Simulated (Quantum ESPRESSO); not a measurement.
# Bands by layer and vacuum level of bilayer T-TaS2

Wanted: the bands by layer, the work function or ionisation potential, and valence spectra of bilayer T-TaS2. The plain 1×1 cell leaves out the charge-density wave that the real sheet forms. Spin–orbit coupling is left out of the bands unless a step names it.

Program: Quantum ESPRESSO 7.5. Level of theory: DFT, PBEsol, plane waves, ultrasoft GBRV pseudopotentials, scalar-relativistic. Results are calculated unless marked as measured.

This is a report of a sequence of runs, with most program output left out.

The database entry behind the starting cell has ideal inner coordinates that were not refined, so it need not match the best structure at ambient conditions.

## (1) The starting structure

Symmetry: R-3m, No. 166, trigonal system. Conventional cell: a = 3.320 Å, b = 3.320 Å, c = 18.290 Å, α = 90.00°, β = 90.00°, γ = 120.00°. Nearest to Ta lie 6 S at 2.45 Å. Nearest to S lie 3 Ta at 2.45 Å. Farther neighbours and most contacts between anions are not listed.

## (2) The crystal that the slab is cut from

The crystal itself, as given and without relaxation, is the reference for what the surface changes.

scf.in

```
&control
  calculation = 'scf'
  prefix = 'pes'
  outdir = './tmp'
  pseudo_dir = './pp'
  tprnfor = .true.
  tstress = .true.
/
&system
  ibrav = 0
  nat = 3
  ntyp = 2
  ecutwfc = 40.0
  ecutrho = 200.0
  occupations = 'smearing'
  nbnd = 17
  smearing = 'fd'
  degauss = 0.00147
/
&electrons
  conv_thr = 1.8e-08
  mixing_beta = 0.5
  electron_maxstep = 120
/
ATOMIC_SPECIES
Ta 180.9479 ta_pbesol_v1.uspp.F.UPF
S 32.0600 s_pbesol_v1.4.uspp.F.UPF
CELL_PARAMETERS angstrom
 1.660000000 0.958401447 6.096666667
 -1.660000000 0.958401447 6.096666667
 0.000000000 -1.916802894 6.096666667
ATOMIC_POSITIONS crystal
Ta 0.000000000 0.000000000 0.000000000
S 0.750000000 0.750000000 0.750000000
S 0.250000000 0.250000000 0.250000000
K_POINTS automatic
8 8 8 0 0 0
```

Started as:

```sh
OMP_NUM_THREADS=1 mpirun -n 4 pw.x -nk 4 -in scf.in > scf.out
```

Wall time 14 s (4 MPI ranks of Intel Xeon 6975P-C (Granite Rapids), shared host).

This step gave:

* free energy: -2585.2295 eV
* Fermi energy: 10.15 eV
* pressure: 0.784 GPa

The run ends at a pressure of 0.78 GPa, with forces up to 0.26 eV/Å.

## (3) Relaxation

System of this step: TaS2. The cell holds 6 atoms: 4 S and 2 Ta. Cell: a = 3.320 Å, b = 3.320 Å, c = 24.145 Å, α = 90.0°, β = 90.0°, γ = 120.0°. It derives from TaS2. How the cell was made: sheets cut from a layered crystal; 2 sheets. Regions: L1, 1 atom (1 S); L2, 1 atom (1 Ta); L3, 1 atom (1 S); rest, 3 atoms (2 S and 1 Ta). Vacuum lies along c.

Levels and vacuum steps follow bond lengths, so the atoms are relaxed first. A dispersion term is on, which sets the spacing of the sheets.

relax.in

```
&control
  calculation = 'relax'
  prefix = 'pes'
  outdir = './tmp'
  pseudo_dir = './pp'
  tprnfor = .true.
  nstep = 45
  forc_conv_thr = 0.00117
/
&system
  ibrav = 0
  nat = 6
  ntyp = 2
  ecutwfc = 40.0
  ecutrho = 200.0
  occupations = 'smearing'
  nbnd = 33
  smearing = 'fd'
  degauss = 0.00147
  vdw_corr = 'dft-d3'
  dftd3_version = 4
/
&electrons
  conv_thr = 3.6e-08
  mixing_beta = 0.3
  electron_maxstep = 120
  mixing_mode = 'local-TF'
/
&ions
/
ATOMIC_SPECIES
S 32.0600 s_pbesol_v1.4.uspp.F.UPF
Ta 180.9479 ta_pbesol_v1.uspp.F.UPF
CELL_PARAMETERS angstrom
 3.320000000 0.000000000 0.000000000
 -1.660000000 2.875204341 0.000000000
 0.000000000 0.000000000 24.145000000
ATOMIC_POSITIONS crystal
S 0.000000000 0.000000000 0.689376683
Ta 0.333333333 0.666666667 0.626251122
S 0.666666667 0.333333333 0.563125561
S 0.333333333 0.666666667 0.436874439
Ta 0.666666667 0.333333333 0.373748878
S 0.000000000 0.000000000 0.310623317
K_POINTS automatic
6 6 1 0 0 0
```

Started as:

```sh
OMP_NUM_THREADS=1 mpirun -n 4 pw.x -nk 4 -in relax.in > relax.out
```

The job ended after 2.5 min (4 MPI ranks; 10 min of CPU time).

The steps of the relaxation:

```tsv
step	energy less that of the first step (eV)	largest force (eV/Å)
1	0.0000	0.1833
2	-0.0023	0.1581
3	-0.0038	0.1214
4	-0.0052	0.0672
5	-0.0064	0.1286
6	-0.0075	0.1624
7	-0.0091	0.1849
8	-0.0119	0.2056
9	-0.0162	0.2227
10	-0.0224	0.2305
11	-0.0301	0.2162
12	-0.0358	0.1791
13	-0.0377	0.1122
14	-0.0390	0.0202
```

The atoms that moved most (Å):

```tsv
atom	dx	dy	dz	length
S4	0.000	0.000	0.184	0.184
S3	0.000	0.000	-0.184	0.184
Ta2	0.000	0.000	-0.182	0.182
Ta5	0.000	0.000	0.182	0.182
S1	0.000	0.000	-0.169	0.169
S6	0.000	0.000	0.169	0.169
```

Final coordinates:

```cif
data_structure
_symmetry_space_group_name_H-M 'P 1'
_symmetry_Int_Tables_number 1
_cell_length_a 3.3200
_cell_length_b 3.3200
_cell_length_c 24.1450
_cell_angle_alpha 90.000
_cell_angle_beta 90.000
_cell_angle_gamma 120.000
_cell_volume 230.48
loop_
_atom_site_label
_atom_site_type_symbol
_atom_site_fract_x
_atom_site_fract_y
_atom_site_fract_z
_atom_site_occupancy
S1 S 0.00000 0.00000 0.68239 1
Ta2 Ta 0.33333 0.66667 0.61871 1
S3 S 0.66667 0.33333 0.55550 1
S4 S 0.33333 0.66667 0.44450 1
Ta5 Ta 0.66667 0.33333 0.38129 1
S6 S 0.00000 0.00000 0.31761 1
```

This step gave:

```
free energy  : -5172.1055 eV
Fermi energy : 2.643 eV
```

The relaxation ends 6.5 meV an atom lower, with a largest force of 0.020 eV/Å.

## (4) Self-consistent run

The self-consistent run comes first.

scf.in

```
&control
  calculation = 'scf'
  prefix = 'pes'
  outdir = './tmp'
  pseudo_dir = './pp'
  tprnfor = .true.
/
&system
  ibrav = 0
  nat = 6
  ntyp = 2
  ecutwfc = 40.0
  ecutrho = 200.0
  occupations = 'smearing'
  nbnd = 33
  smearing = 'fd'
  degauss = 0.00147
/
&electrons
  conv_thr = 3.6e-08
  mixing_beta = 0.3
  electron_maxstep = 120
  mixing_mode = 'local-TF'
/
ATOMIC_SPECIES
S 32.0600 s_pbesol_v1.4.uspp.F.UPF
Ta 180.9479 ta_pbesol_v1.uspp.F.UPF
CELL_PARAMETERS angstrom
 3.320000120 0.000000000 0.000000000
 -1.660000060 2.875203110 0.000000000
 0.000000000 0.000000000 24.144999710
ATOMIC_POSITIONS crystal
S 0.000000000 0.000000000 0.682390710
Ta 0.333333330 0.666666670 0.618708380
S 0.666666670 0.333333330 0.555501380
S 0.333333330 0.666666670 0.444498620
Ta 0.666666670 0.333333330 0.381291620
S 0.000000000 0.000000000 0.317609290
K_POINTS automatic
12 12 1 0 0 0
```

Started as:

```sh
OMP_NUM_THREADS=1 mpirun -n 4 pw.x -nk 4 -in scf.in > scf.out
```

It took 26 s on 4 MPI ranks.

This step gave:

| Quantity | Value |
| --- | --- |
| free energy | -5170.4187 eV |
| Fermi energy | 2.612 eV |

## (5) Planar potential and vacuum level

pp.x writes the bare plus Hartree potential and average.x takes its planar mean, whose flat part in the vacuum is the vacuum level.

pp.in

```
&inputpp
  prefix = 'pes'
  outdir = './tmp'
  filplot = 'v.dat'
  plot_num = 11
/
```

average.in

```
1
v.dat
1.0
400
3
3.779
```

Started as:

```sh
OMP_NUM_THREADS=1 pp.x -in pp.in > pp.out
OMP_NUM_THREADS=1 average.x < average.in > average.out
```

Elapsed: 3.1 s, on 1 MPI rank.

This step gave:

* work function, upper face: 5.149 eV
* work function, lower face: 5.149 eV

From the Fermi level. Planar mean, electrostatic potential against z:

```tsv
z (Å)	planar mean, electrostatic potential (eV)
0.0	5.15
0.5	5.15
1.0	5.15
1.5	5.15
2.0	5.15
2.5	5.15
3.0	5.15
3.5	5.15
4.0	5.15
4.5	5.15
5.0	5.14
5.5	5.10
6.0	4.92
6.5	4.02
7.0	-0.380
7.5	-11.1
8.0	-10.2
8.5	-6.45
9.0	-7.31
9.5	-7.29
10.0	-6.58
10.5	-11.6
11.0	-9.48
11.5	0.910
12.0	3.78
12.5	2.36
13.0	-6.21
13.5	-12.7
14.0	-7.18
14.5	-7.13
15.0	-7.33
15.5	-6.79
16.0	-8.16
16.5	-12.5
17.0	-3.40
17.5	3.35
18.0	4.79
18.5	5.08
19.0	5.13
19.5	5.15
20.0	5.15
20.5	5.15
21.0	5.15
21.5	5.15
22.0	5.15
22.5	5.15
23.0	5.15
23.5	5.15
24.0	5.15
```

## (6) Bands by layer

The bands are solved at chosen points on the fixed potential, and their plane-wave coefficients give each state's share by layer.

bands.in, as its differences from scf.in of step 4:

```diff
@@ -1,3 +1,3 @@
 &control
-  calculation = 'scf'
+  calculation = 'bands'
   prefix = 'pes'
@@ -5,3 +5,3 @@
   pseudo_dir = './pp'
-  tprnfor = .true.
+  verbosity = 'high'
 /
@@ -23,2 +23,3 @@
   mixing_mode = 'local-TF'
+  diago_full_acc = .true.
 /
@@ -38,3 +39,12 @@
 S 0.000000000 0.000000000 0.317609290
-K_POINTS automatic
-12 12 1 0 0 0
+K_POINTS crystal
+48
+ 0.33333333 0.33333333 0.00000000 1
+ 0.31666667 0.31666667 0.00000000 1
+ 0.30000000 0.30000000 0.00000000 1
+ 0.28333333 0.28333333 0.00000000 1
+ 0.26666667 0.26666667 0.00000000 1
+ 0.25000000 0.25000000 0.00000000 1
+ ! [... 40 more points ...]
+ 0.36666667 0.26666667 0.00000000 1
+ 0.35000000 0.30000000 0.00000000 1
```

Started as:

```sh
OMP_NUM_THREADS=1 mpirun -n 4 pw.x -nk 4 -in bands.in > bands.out
```

Elapsed: 28 s, on 4 MPI ranks.

A(k,E), total over k along the path and E. Zero: Fermi level.

Ten even steps from '_' (0.0 eV⁻¹) to '@' (6.5 eV⁻¹), each cell a mean:
```
..::....::::::==****++::..::======--::________....::::::::..
____--**++==::..______________......______::========::______
__::--....----..______________________::++##++====++**==..__
==--________..--::______________..--++##==..________::++##==
@@++--....______----..______..::****==..________________--@@
..==****==------==++==::::::==**--..__________________..--..
______::==**++====++%%@@##@@##::____________________..--..__
____________..::::::::--##==--==--::______________..--..____
______________________==%%++..__..----::::..____::::________
__________________..==++..==++::____..::----==--::__________
____________::--==****::..::++++**++--::::------..__________
______..::----::==++::__......==--==##**--::::::--..________
..::::::::..::==++--::..__..::--::____::========++**--::::..
++======--++##++::..__::::::....==::..............--**++++++
****++++**++::::====++##@@%%++====**==++******++++++++++****
----==**==------..--==::....==--::::==::::------====--==----
::====::::==++----::__________::------==--::----------====::
@@**====++**==--::..__________..::--====::::::::::----==++@@
========--::::::....::::::::::....::::----..__________..====
________________..::..______..::::______::--..__..::----..__
____________________....::....____________..--==--::..______
____________________________________________________________
```
Columns: k along the path (Å⁻¹) from 0 to 2.99; rows upwards: E (eV) from -7.7 to 3.86.

A(k,E), top over k along the path and E. Zero: Fermi level.

Ten even steps from '_' (0.01 eV⁻¹) to '@' (2.46 eV⁻¹), each cell a mean:
```
..::....::::::==++++==::__..====--::::________......::::::..
____--****==::..________________....______::++++++==::______
__::--....--==..______________________::++%%**++++**##==..__
==--________..--::________________--++##++..________::**##==
@@++--....______--::..________::++**==..________________--@@
..==****==------====--::..::==**--..__________________..--..
______..==**++====++##@@##@@**::____________________..--..__
____________..::::::::--##==------::______________..::______
______________________--**==____..::--::....____::::________
__________________..--==..--==::____..::::------::__________
____________..::--++++::....====++==::..::::::::____________
________..::::..----..__..__..--::--++==--::::::::__________
__....::::....--==::::..__..::::::____..--------==++::......
==------::==**==::____..::..__..--::..........__..::++======
**********--..::--====##%%##++==--++--==++++++========++****
::::====--::--::..::--::....----....--::::------------==::::
..--::..::++++----::__________..------++--::------::::::--..
%%++====++==------..__________..::----::..........::::--==%%
::------::..........::::::::::..__....::::____________..--::
________________......______......______..::..____..::::____
______________________........______________::----::________
____________________________________________________________
```
Columns: k along the path (Å⁻¹) from 0 to 2.99; rows upwards: E (eV) from -7.7 to 3.86.

A(k,E), middle over k along the path and E. Zero: Fermi level.

Values in eV⁻¹, 12 rows by 16 columns, each cell a mean:
```
0.24 0.43 0.60 0.59 0.76 0.63 0.20 0.43 0.64 0.42 0.12 0.17 0.33 0.42 0.37 0.24
0.24 0.21 0.20 0.37 0.19 0.05 0.04 0.04 0.07 0.22 0.53 0.43 0.16 0.28 0.58 0.26
0.96 0.54 0.30 0.28 0.50 0.46 0.15 0.31 0.81 0.74 0.23 0.03 0.02 0.03 0.10 0.86
0.09 0.45 0.73 0.78 0.90 1.18 1.35 1.27 0.52 0.08 0.04 0.03 0.02 0.07 0.42 0.16
0.02 0.03 0.05 0.09 0.12 0.26 1.53 0.75 0.39 0.53 0.41 0.27 0.22 0.50 0.14 0.02
0.03 0.04 0.08 0.38 0.73 1.41 0.61 1.24 1.10 0.71 0.56 0.81 0.86 0.16 0.04 0.03
0.24 0.49 0.72 0.74 1.12 0.74 0.23 0.41 0.95 0.92 1.21 0.91 0.95 0.96 0.49 0.25
1.19 1.06 1.07 1.27 0.95 0.63 1.00 0.75 0.88 1.02 0.80 0.95 0.71 1.11 1.22 1.15
0.83 1.39 1.15 0.87 0.68 0.66 0.50 0.63 0.57 0.77 0.69 0.78 0.96 0.86 1.23 0.88
1.94 0.89 1.28 0.98 0.43 0.17 0.07 0.11 0.31 0.62 0.98 0.80 0.83 0.86 0.88 1.89
0.51 0.85 0.33 0.29 0.43 0.40 0.31 0.36 0.41 0.43 0.53 0.64 0.27 0.44 0.82 0.54
0.04 0.04 0.03 0.02 0.03 0.09 0.24 0.16 0.04 0.02 0.03 0.19 0.56 0.41 0.08 0.04
```
Columns: k along the path (Å⁻¹) from 0 to 2.99; rows upwards: E (eV) from -7.7 to 3.86.

Peaks of A(k,E) at the labelled points: for each region the eleven nearest the zero at most, each over 6 % of that point's highest, and the highest may be left out; weight and spread sum the levels within three half widths or 0.3 eV, so near peaks share levels. Peaks of the spectral function, the first 40 of 75 rows:

```tsv
point	weight on	E (eV)	A (1/eV)	weight near the peak	rms spread of levels (eV)
K	total	-5.62	10.27	3	0.011
K	total	-5.3	8.967	3	0.048
K	total	-4.04	6.8	2	0
K	total	-3.58	6.917	2	0.006
K	total	-3.08	6.719	2	0
K	total	1.5	9.018	5	0.134
K	total	1.72	8.479	5	0.152
K	top	-5.62	2.203	0.592	0.009
K	top	-5.3	3.517	1.111	0.032
K	top	-4.04	1.884	0.536	0
K	top	-3.58	3.207	0.967	0.006
K	top	-3.08	1.51	0.428	0
K	top	1.5	3.602	1.973	0.131
K	top	1.72	3.403	2.016	0.152
K	middle	-5.62	5.865	1.816	0.011
K	middle	-5.22	2.766	0.778	0.021
K	middle	-4.04	3.032	0.929	0
K	middle	-3.58	0.504	0.066	0.006
K	middle	-3.08	3.699	1.145	0
K	middle	1.48	1.836	1.054	0.14
K	middle	1.72	1.674	0.967	0.155
Γ	total	-6.84	3.229	1	0
Γ	total	-5.96	3.253	1	0
Γ	total	-3.8	12.43	4	0.019
Γ	total	-3.22	3.599	1	0
Γ	total	-1.9	3.346	1	0
Γ	total	-0.66	9.269	4	0.066
Γ	total	-0.58	9.315	4	0.066
Γ	total	0.18	14.94	5	0.033
Γ	total	0.8	3.66	1	0
Γ	top	-6.84	1.011	0.312	0
Γ	top	-5.96	1.275	0.394	0
Γ	top	-3.8	4.355	1.403	0.019
Γ	top	-3.22	1.137	0.312	0
Γ	top	-1.9	1.075	0.321	0
Γ	top	-0.58	2.538	1.067	0.066
Γ	top	0.18	5.869	1.964	0.031
Γ	top	0.8	1.021	0.264	0
Γ	middle	-6.84	1.208	0.376	0
Γ	middle	-5.96	0.702	0.212	0
```

States with weight above 0.08 nearest the zero at K of the zone, within the window kept, -7.0 to 3.9 eV (levels that the program groups as degenerate share a row):

```tsv
E (eV)	weight, total	weight, top	weight, middle
-5.31	2.00	0.98	0.03
-5.21	1.00	0.13	0.74
-4.05	2.00	0.54	0.93
-3.59	1.00	0.48	0.03
-3.58	1.00	0.48	0.04
-3.08	2.00	0.43	1.15
1.38	1.00	0.34	0.32
1.50	2.00	0.82	0.35
1.72	2.00	0.81	0.38
1.90	1.00	0.39	0.23
```

States with weight above 0.08 nearest the zero at Γ of the zone, within the window kept, -7.0 to 3.9 eV (levels that the program groups as degenerate share a row):

```tsv
E (eV)	weight, total	weight, top	weight, middle
-3.82	2.00	0.69	0.62
-3.79	2.00	0.71	0.58
-3.23	1.00	0.31	0.38
-1.89	1.00	0.32	0.36
-0.69	2.00	0.52	0.95
-0.56	2.00	0.54	0.91
0.16	2.00	0.82	0.37
0.18	2.00	0.80	0.41
0.25	1.00	0.35	0.30
0.81	1.00	0.26	0.47
```

States with weight above 0.08 nearest the zero at M of the zone, within the window kept, -7.0 to 3.9 eV (levels that the program groups as degenerate share a row):

```tsv
E (eV)	weight, total	weight, top	weight, middle
-2.85	1.00	0.26	0.47
-2.72	1.00	0.34	0.33
-1.99	1.00	0.30	0.41
-1.76	1.00	0.27	0.45
-1.34	1.00	0.36	0.28
-0.98	1.00	0.33	0.34
2.69	1.00	0.47	0.06
2.70	1.00	0.47	0.06
3.25	1.00	0.42	0.17
3.31	1.00	0.43	0.13
```

## (7) Results

| Quantity | Value |
| --- | --- |
| work function | 5.15 eV |

**Reading.** The Fermi level of bilayer T-TaS2 lies 5.15 eV below the vacuum. The run has no spin polarisation and ends without a clear gap; magnetic or distorted states weren't searched for. This material forms a charge-density wave below an ordering temperature, which the 1×1 cell can't hold. The k-mesh is coarse for a metal, so the DOS at the Fermi level and fine peaks carry mesh artefacts. The in-plane lattice is the parent's, not this functional's own. Small or evenly spaced maxima in the DOS and spectra can be ripples of the k-mesh. Spin–orbit coupling is left out, which matters for the heavy atoms here.

[Logs are printed without paths, hosts, clocks, repeated set-up lines and the standing remarks that a program may print on its own settings, such as how far it seeks lower states.]

[Hosts, paths, dates, database ids (printed as entryN), source tags and the programs' standing remarks are cut or masked in the printed files.]

[Maps of the electrostatic potential energy from the unnamed code leave out the sawtooth potential of an applied field or a dipole correction, so their vacuum need not be flat; work functions include it.]
